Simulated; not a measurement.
# SrHfN2: doping and the phonons, part 2 of 3

Wanted: phonon shifts of SrHfN2 against carrier density. The cell was relaxed beforehand at this level; its volume lies 5.6 % under that of the starting entry.

DFT LDA, scalar-relativistic, plane waves, PAW.

So far. Step 2 (Tight relaxation): Little changed from the start: no atom moved by 0.005 Å and no cell edge by 0.1 %. The relaxed cell has a = 3.291, c = 17.447 Å (conventional setting).

## 4. Phonons, charge -0.6 e/cell

Phonons follow from the second derivative of the energy, found here by linear response.

Input file input.yaml:

```yaml
crystal:
  lattice:
    - [1.6455115149, 0.9500363524, 5.815658315]
    - [-1.6455115149, 0.9500363524, 5.815658315]
    - [0.0, -1.9000731958, 5.8156582348]
  atoms:
    - { symbol: Sr, position: [1.0, 0.0, 0.0] }
    - { symbol: Hf, position: [0.5, 0.5, 0.5] }
    - { symbol: "N", position: [0.2331464989, 0.2331464989, 0.2331464989] }
    - { symbol: "N", position: [0.7668535011, 0.7668535011, 0.7668535011] }
total_charge: -0.6
kpoints:
  mp_grid: { grid: [12, 12, 12] }
hamiltonian:
  xc: lda
scf:
  occupations: { method: fermi_dirac, width: 0.1 }
  n_extra_bands: 10
output:
  eigenvalues: true
phonons:
  method: dfpt
```

The run is started by

```sh
$ dft run input.yaml --threads 4 --pin off --max-ram 8192MiB --backend cpu --events-out ev --progress --plain --runs-dir out
```

Numbers of over 12 decimals in the logs are rounded to 6 here.

The program printed:

```text
[...]
Crystal: 4 atoms, lattice volume = 54.550 Å³
Basis set: ecut = 420 eV, 1087 PW (Γ), exchange–correlation on 90×90×90 points (8 copies of the dense FFT grid, shifted against one another)
Bands: 34, of which v1, the nominal top of the filled ones, is band 23 counted from 1 (22 counted from 0)
Symmetry: 12 space group operations
k-points: 476 of 1728 (irreducible under 2 space group operations, time reversal used)
[...]
SCF iter   1: F=—  HF=-19667.115843 eV  |F-HF|=—  |Δ(HF+E_count)|=         —  Δρ=6.57e-2  dr2=5.97e0  ethr=1.77e-3  ⟨swp⟩=7.6  Hψ=85125  notcnv=0  defer=320
[...]
SCF iter  13: F=-19665.532320 eV  HF=-19665.532320 eV  |F-HF|=0.00e0  |Δ(HF+E_count)|=  9.82e-11  Δρ=1.01e-7  dr2=6.34e-12  ethr=1.00e-12  ⟨swp⟩=13.4  Hψ=88754  notcnv=0
SCF 1 converged in 13 iterations: F = -19665.532320 eV  dr2 = 6.34e-12
[...]
DFPT response loops at Γ: preconditioner auto → Kerker (q_TF=auto, 2.658 Å⁻¹) (partly filled bands, converged f_vac=0.000); β = 1.00, the filter's whole step (`scf.mixing.beta` (0.50) is not read by the response loops under this deck's `scf.mixing.preconditioner`; to damp them name `kerker` or `kerker_dos`, under which they read `scf.mixing.beta`, and type it under 1.00, their step now; both keys bind the ground state too); Broyden in place of MSR1
SCF converged after 13 iterations
Free energy (F): -19665.532320 eV
[...]
Internal energy: -19665.507669 eV  (E = F + TS)
E sigma→0 (E₀):  -19665.519994 eV
Entropy (-TS):   -0.024651 eV (-6.163 meV/atom)
Fermi energy:    16.574881 eV
[...]
--- Band table (eV; the first three rows and the last of 476) ---
  k-point 0: bands = [... 19 lower, 11.7565, 14.6820, 14.8583, 14.8583, 17.1916, 17.8790, 17.8790, 18.7505, ... 7 higher]
  k-point 1: bands = [... 19 lower, 11.8326, 14.2627, 14.5714, 14.6654, 17.3617, 17.8967, 18.1717, 19.0548, ... 7 higher]
  k-point 2: bands = [... 19 lower, 12.0316, 13.1641, 14.2649, 14.3342, 17.3311, 18.3242, 18.8391, 19.3395, ... 7 higher]
  k-point 475: bands = [... 19 lower, 11.9399, 12.8383, 14.3559, 14.3559, 17.8571, 18.2818, 18.2818, 18.5233, ... 7 higher]
--- Phonons (Γ-DFPT): 6 representative perturbations + reference, on 476 of 1728 k-points (Σ response iterations 20) ---
  k mesh reduced under 2 symmetry operations, with k and −k counted as one. Each operation leaves every solved perturbation unchanged. A smaller set is not used because it would not reduce the number of displacements times k-points to solve
  ASR residual: 1.474e-4 → 0.000e0 eV/Å²; symmetrization residual: 6.316e-5 eV/Å²
  ASR residual per site (eV/Å²): 9.36e-5 1.47e-4 1.17e-5 1.17e-5
  Γ frequencies (cm⁻¹): 0.00 0.00 0.00 116.32 116.32 221.11 354.93 354.93 412.28 464.02 464.02 571.83
  non-analytic LO–TO correction: not included (Born effective charges unavailable; polar crystals: no LO–TO splitting at Γ)
```

It took 3.8 min on 4 threads of Intel Xeon Platinum 8488C (Sapphire Rapids), shared host; peak memory 2.5 GiB.

This step gave:

```yaml
point_group: -3m
```

## 5. Ground state, charge -0.24 e/cell

input.yaml, as its differences from that of step 4:

```diff
@@ -10,3 +10,3 @@
     - { symbol: "N", position: [0.7668535011, 0.7668535011, 0.7668535011] }
-total_charge: -0.6
+total_charge: -0.24
 kpoints:
@@ -19,4 +19,5 @@
 output:
+  forces: true
+  stress: true
   eigenvalues: true
-phonons:
-  method: dfpt
+  populations: true
```

The program printed:

```text
[...]
Crystal: 4 atoms, lattice volume = 54.550 Å³
Basis set: ecut = 420 eV, 1087 PW (Γ), FFT grids on a1−a3, a2−a3, a3
Bands: 34, of which v1, the nominal top of the filled ones, is band 23 counted from 1 (22 counted from 0)
Symmetry: 12 space group operations
[...]
k-points: 189 of 1728
[...]
k-point 2: bands = [... 19 lower, 12.0994, 13.2362, 14.3319, 14.3935, 17.3919, 18.3864, 18.8921, 19.3854, ... 7 higher]
  k-point 188: bands = [... 19 lower, 12.0096, 12.9032, 14.4202, 14.4202, 17.9407, 18.3349, 18.3349, 18.5681, ... 7 higher]
--- Löwdin populations: 4 sites ---
  site symbol       q [e]
     0     Sr      8.3562
     1     Hf     25.2552
     2      N      6.0708
     3      N      6.0708
  spilling = 0.010531 (of n_electrons = 46.240000)
[key lines of the parts left out:]
SCF converged after 9 iterations
Free energy (F): -19671.410274 eV
Fermi energy:    16.028027 eV
P = ⅓ Tr σ = -6.0038 GPa (-60.038 kbar)
```

Elapsed: 4.7 s, on 4 threads; peak memory 0.62 GiB; 17 s of CPU time.

## 6. Phonons, charge -0.24 e/cell

input.yaml, as its differences from that of step 5:

```diff
@@ -19,5 +19,4 @@
 output:
-  forces: true
-  stress: true
   eigenvalues: true
-  populations: true
+phonons:
+  method: dfpt
```

The program printed:

```text
[...]
Crystal: 4 atoms, lattice volume = 54.550 Å³
Basis set: ecut = 420 eV, 1087 PW (Γ), exchange–correlation on 90×90×90 points (8 copies of the dense FFT grid, shifted against one another)
Bands: 34, of which v1, the nominal top of the filled ones, is band 23 counted from 1 (22 counted from 0)
Symmetry: 12 space group operations
k-points: 476 of 1728 (irreducible under 2 space group operations, time reversal used)
[...]
k-point 2: bands = [... 19 lower, 12.0994, 13.2362, 14.3319, 14.3935, 17.3919, 18.3864, 18.8921, 19.3854, ... 7 higher]
  k-point 475: bands = [... 19 lower, 12.0097, 12.9032, 14.4202, 14.4202, 17.9407, 18.3349, 18.3349, 18.5681, ... 7 higher]
[...]
ASR residual: 1.149e-4 → 0.000e0 eV/Å²; symmetrization residual: 5.860e-5 eV/Å²
  ASR residual per site (eV/Å²): 1.15e-4 1.04e-4 2.30e-5 2.30e-5
[...]
[key lines of the parts left out:]
SCF converged after 12 iterations
Free energy (F): -19671.410275 eV
Fermi energy:    16.028040 eV
```

The job ended after 3.8 min (4 threads; peak memory 2.5 GiB).

## 7. Self-consistent run, charge -0.08 e/cell

input.yaml, as its differences from that of step 6:

```diff
@@ -10,3 +10,3 @@
     - { symbol: "N", position: [0.7668535011, 0.7668535011, 0.7668535011] }
-total_charge: -0.24
+total_charge: -0.08
 kpoints:
@@ -19,4 +19,5 @@
 output:
+  forces: true
+  stress: true
   eigenvalues: true
-phonons:
-  method: dfpt
+  populations: true
```

The program printed:

```text
[...]
Crystal: 4 atoms, lattice volume = 54.550 Å³
Basis set: ecut = 420 eV, 1087 PW (Γ), FFT grids on a1−a3, a2−a3, a3
Bands: 34, of which v1, the nominal top of the filled ones, is band 23 counted from 1 (22 counted from 0)
Symmetry: 12 space group operations
[...]
k-points: 189 of 1728
[...]
k-point 2: bands = [... 19 lower, 12.1337, 13.2713, 14.3650, 14.4213, 17.4213, 18.4155, 18.9215, 19.4075, ... 7 higher]
  k-point 188: bands = [... 19 lower, 12.0454, 12.9327, 14.4508, 14.4508, 17.9774, 18.3657, 18.3657, 18.5925, ... 7 higher]
--- Löwdin populations: 4 sites ---
  site symbol       q [e]
     0     Sr      8.3422
     1     Hf     25.1815
     2      N      6.0570
     3      N      6.0570
  spilling = 0.009600 (of n_electrons = 46.080000)
[key lines of the parts left out:]
SCF converged after 9 iterations
Free energy (F): -19673.942052 eV
Fermi energy:    15.596082 eV
P = ⅓ Tr σ = -2.0757 GPa (-20.757 kbar)
```

It took 4.9 s on 4 threads; peak memory 0.62 GiB; 17 s of CPU time.

## 8. Phonons, charge -0.08 e/cell

input.yaml, as its differences from that of step 7:

```diff
@@ -19,5 +19,4 @@
 output:
-  forces: true
-  stress: true
   eigenvalues: true
-  populations: true
+phonons:
+  method: dfpt
```

The program printed:

```text
[...]
Crystal: 4 atoms, lattice volume = 54.550 Å³
Basis set: ecut = 420 eV, 1087 PW (Γ), exchange–correlation on 90×90×90 points (8 copies of the dense FFT grid, shifted against one another)
Bands: 34, of which v1, the nominal top of the filled ones, is band 23 counted from 1 (22 counted from 0)
Symmetry: 12 space group operations
k-points: 476 of 1728 (irreducible under 2 space group operations, time reversal used)
[...]
k-point 2: bands = [... 19 lower, 12.1337, 13.2713, 14.3650, 14.4213, 17.4213, 18.4156, 18.9215, 19.4075, ... 7 higher]
  k-point 475: bands = [... 19 lower, 12.0454, 12.9327, 14.4509, 14.4509, 17.9774, 18.3658, 18.3658, 18.5925, ... 7 higher]
[...]
ASR residual: 7.080e-5 → 0.000e0 eV/Å²; symmetrization residual: 4.833e-5 eV/Å²
  ASR residual per site (eV/Å²): 7.08e-5 3.59e-5 5.39e-5 5.39e-5
[...]
[key lines of the parts left out:]
SCF converged after 11 iterations
Free energy (F): -19673.942054 eV
Fermi energy:    15.596093 eV
```

Wall time 3.8 min (4 threads); peak memory 2.5 GiB.

## 9. Ground state, charge 0 e/cell

input.yaml, as its differences from that of step 8:

```diff
@@ -10,3 +10,2 @@
     - { symbol: "N", position: [0.7668535011, 0.7668535011, 0.7668535011] }
-total_charge: -0.08
 kpoints:
@@ -19,4 +18,5 @@
 output:
+  forces: true
+  stress: true
   eigenvalues: true
-phonons:
-  method: dfpt
+  populations: true
```

The program printed:

```text
[...]
Crystal: 4 atoms, lattice volume = 54.550 Å³
Basis set: ecut = 420 eV, 1087 PW (Γ), FFT grids on a1−a3, a2−a3, a3
Bands: 33, of which v1, the nominal top of the filled ones, is band 23 counted from 1 (22 counted from 0)
Symmetry: 12 space group operations
[...]
k-points: 189 of 1728
[...]
k-point 2: bands = [... 19 lower, 12.1509, 13.2886, 14.3811, 14.4347, 17.4369, 18.4308, 18.9377, 19.4190, ... 6 higher]
  k-point 188: bands = [... 19 lower, 12.0634, 12.9472, 14.4655, 14.4655, 17.9958, 18.3830, 18.3830, 18.6057, ... 6 higher]
--- Löwdin populations: 4 sites ---
  site symbol       q [e]
     0     Sr      8.3343
     1     Hf     25.1449
     2      N      6.0495
     3      N      6.0495
  spilling = 0.009171 (of n_electrons = 46.000000)
[key lines of the parts left out:]
SCF converged after 9 iterations
Free energy (F): -19675.172928 eV
Fermi energy:    15.055519 eV
P = ⅓ Tr σ = -0.0278 GPa (-0.278 kbar)
```

It took 4.5 s on 4 threads; peak memory 0.59 GiB; 16 s of CPU time.

## 10. Phonons, charge 0 e/cell

input.yaml, as its differences from that of step 9:

```diff
@@ -18,5 +18,4 @@
 output:
-  forces: true
-  stress: true
   eigenvalues: true
-  populations: true
+phonons:
+  method: dfpt
```

The program printed:

```text
[...]
Crystal: 4 atoms, lattice volume = 54.550 Å³
Basis set: ecut = 420 eV, 1087 PW (Γ), exchange–correlation on 90×90×90 points (8 copies of the dense FFT grid, shifted against one another)
Bands: 33, of which v1, the nominal top of the filled ones, is band 23 counted from 1 (22 counted from 0)
Symmetry: 12 space group operations
k-points: 476 of 1728 (irreducible under 2 space group operations, time reversal used)
[...]
k-point 2: bands = [... 19 lower, 12.1508, 13.2886, 14.3810, 14.4346, 17.4369, 18.4308, 18.9376, 19.4190, ... 6 higher]
  k-point 475: bands = [... 19 lower, 12.0633, 12.9472, 14.4654, 14.4654, 17.9958, 18.3829, 18.3829, 18.6057, ... 6 higher]
[...]
ASR residual: 4.529e-5 → 0.000e0 eV/Å²; symmetrization residual: 4.993e-5 eV/Å²
  ASR residual per site (eV/Å²): 1.45e-5 4.50e-6 4.53e-5 4.53e-5
[...]
[key lines of the parts left out:]
SCF converged after 12 iterations
Free energy (F): -19675.172929 eV
Fermi energy:    15.055488 eV
```

It took 3.8 min on 4 threads; peak memory 2.5 GiB.

## 11. Ground state, charge 0.08 e/cell

input.yaml, as its differences from that of step 10:

```diff
@@ -10,2 +10,3 @@
     - { symbol: "N", position: [0.7668535011, 0.7668535011, 0.7668535011] }
+total_charge: 0.08
 kpoints:
@@ -18,4 +19,5 @@
 output:
+  forces: true
+  stress: true
   eigenvalues: true
-phonons:
-  method: dfpt
+  populations: true
```

The program printed:

```text
[...]
Crystal: 4 atoms, lattice volume = 54.550 Å³
Basis set: ecut = 420 eV, 1087 PW (Γ), FFT grids on a1−a3, a2−a3, a3
Bands: 33, of which v1, the nominal top of the filled ones, is band 23 counted from 1 (22 counted from 0)
Symmetry: 12 space group operations
[...]
k-points: 189 of 1728
[...]
k-point 2: bands = [... 19 lower, 12.1328, 13.2727, 14.3579, 14.4142, 17.4559, 18.4508, 18.9415, 19.4301, ... 6 higher]
  k-point 188: bands = [... 19 lower, 12.0453, 12.9447, 14.4427, 14.4427, 18.0164, 18.3878, 18.3878, 18.6127, ... 6 higher]
--- Löwdin populations: 4 sites ---
  site symbol       q [e]
     0     Sr      8.3287
     1     Hf     25.1231
     2      N      6.0297
     3      N      6.0297
  spilling = 0.008902 (of n_electrons = 45.920000)
[key lines of the parts left out:]
SCF converged after 9 iterations
Free energy (F): -19676.358348 eV
Fermi energy:    14.680836 eV
P = ⅓ Tr σ = 1.7976 GPa (17.976 kbar)
```

Elapsed: 5.2 s, on 4 threads; peak memory 0.62 GiB.

## 12. Phonons, charge 0.08 e/cell

input.yaml, as its differences from that of step 11:

```diff
@@ -19,5 +19,4 @@
 output:
-  forces: true
-  stress: true
   eigenvalues: true
-  populations: true
+phonons:
+  method: dfpt
```

The program printed:

```text
[...]
Crystal: 4 atoms, lattice volume = 54.550 Å³
Basis set: ecut = 420 eV, 1087 PW (Γ), exchange–correlation on 90×90×90 points (8 copies of the dense FFT grid, shifted against one another)
Bands: 33, of which v1, the nominal top of the filled ones, is band 23 counted from 1 (22 counted from 0)
Symmetry: 12 space group operations
k-points: 476 of 1728 (irreducible under 2 space group operations, time reversal used)
[...]
k-point 2: bands = [... 19 lower, 12.1329, 13.2727, 14.3580, 14.4142, 17.4559, 18.4508, 18.9416, 19.4301, ... 6 higher]
  k-point 475: bands = [... 19 lower, 12.0453, 12.9447, 14.4427, 14.4427, 18.0163, 18.3879, 18.3879, 18.6127, ... 6 higher]
[...]
ASR residual: 7.422e-5 → 0.000e0 eV/Å²; symmetrization residual: 4.965e-5 eV/Å²
  ASR residual per site (eV/Å²): 4.19e-5 7.42e-5 6.06e-6 6.06e-6
[...]
[key lines of the parts left out:]
SCF converged after 12 iterations
Free energy (F): -19676.358349 eV
Fermi energy:    14.680867 eV
```

It took 3.6 min on 4 threads; peak memory 2.5 GiB.

## 13. Self-consistent run, charge 0.24 e/cell

input.yaml, as its differences from that of step 12:

```diff
@@ -10,3 +10,3 @@
     - { symbol: "N", position: [0.7668535011, 0.7668535011, 0.7668535011] }
-total_charge: 0.08
+total_charge: 0.24
 kpoints:
@@ -19,4 +19,5 @@
 output:
+  forces: true
+  stress: true
   eigenvalues: true
-phonons:
-  method: dfpt
+  populations: true
```

The program printed:

```text
[...]
Crystal: 4 atoms, lattice volume = 54.550 Å³
Basis set: ecut = 420 eV, 1087 PW (Γ), FFT grids on a1−a3, a2−a3, a3
Bands: 33, of which v1, the nominal top of the filled ones, is band 23 counted from 1 (22 counted from 0)
Symmetry: 12 space group operations
[...]
k-points: 189 of 1728
[...]
k-point 2: bands = [... 19 lower, 12.0961, 13.2406, 14.3114, 14.3652, 17.4938, 18.4909, 18.9503, 19.4501, ... 6 higher]
  k-point 188: bands = [... 19 lower, 12.0084, 12.9320, 14.3962, 14.3962, 18.0555, 18.3995, 18.3995, 18.6281, ... 6 higher]
--- Löwdin populations: 4 sites ---
  site symbol       q [e]
     0     Sr      8.3175
     1     Hf     25.0819
     2      N      5.9881
     3      N      5.9881
  spilling = 0.008402 (of n_electrons = 45.760000)
[key lines of the parts left out:]
SCF converged after 9 iterations
Free energy (F): -19678.686175 eV
Fermi energy:    14.445978 eV
P = ⅓ Tr σ = 5.4158 GPa (54.158 kbar)
```

Elapsed: 4.9 s, on 4 threads; peak memory 0.62 GiB.

[end of part 2 of 3]

[Launcher and loader lines and one remark on files are left out of these logs.]

[Logs are printed without paths, hosts, clocks, repeated set-up lines and the standing remarks that a program may print on its own settings, such as how far it seeks lower states.]

[Hosts, paths, dates, database ids (printed as entryN), source tags and the programs' standing remarks are cut or masked in the printed files.]
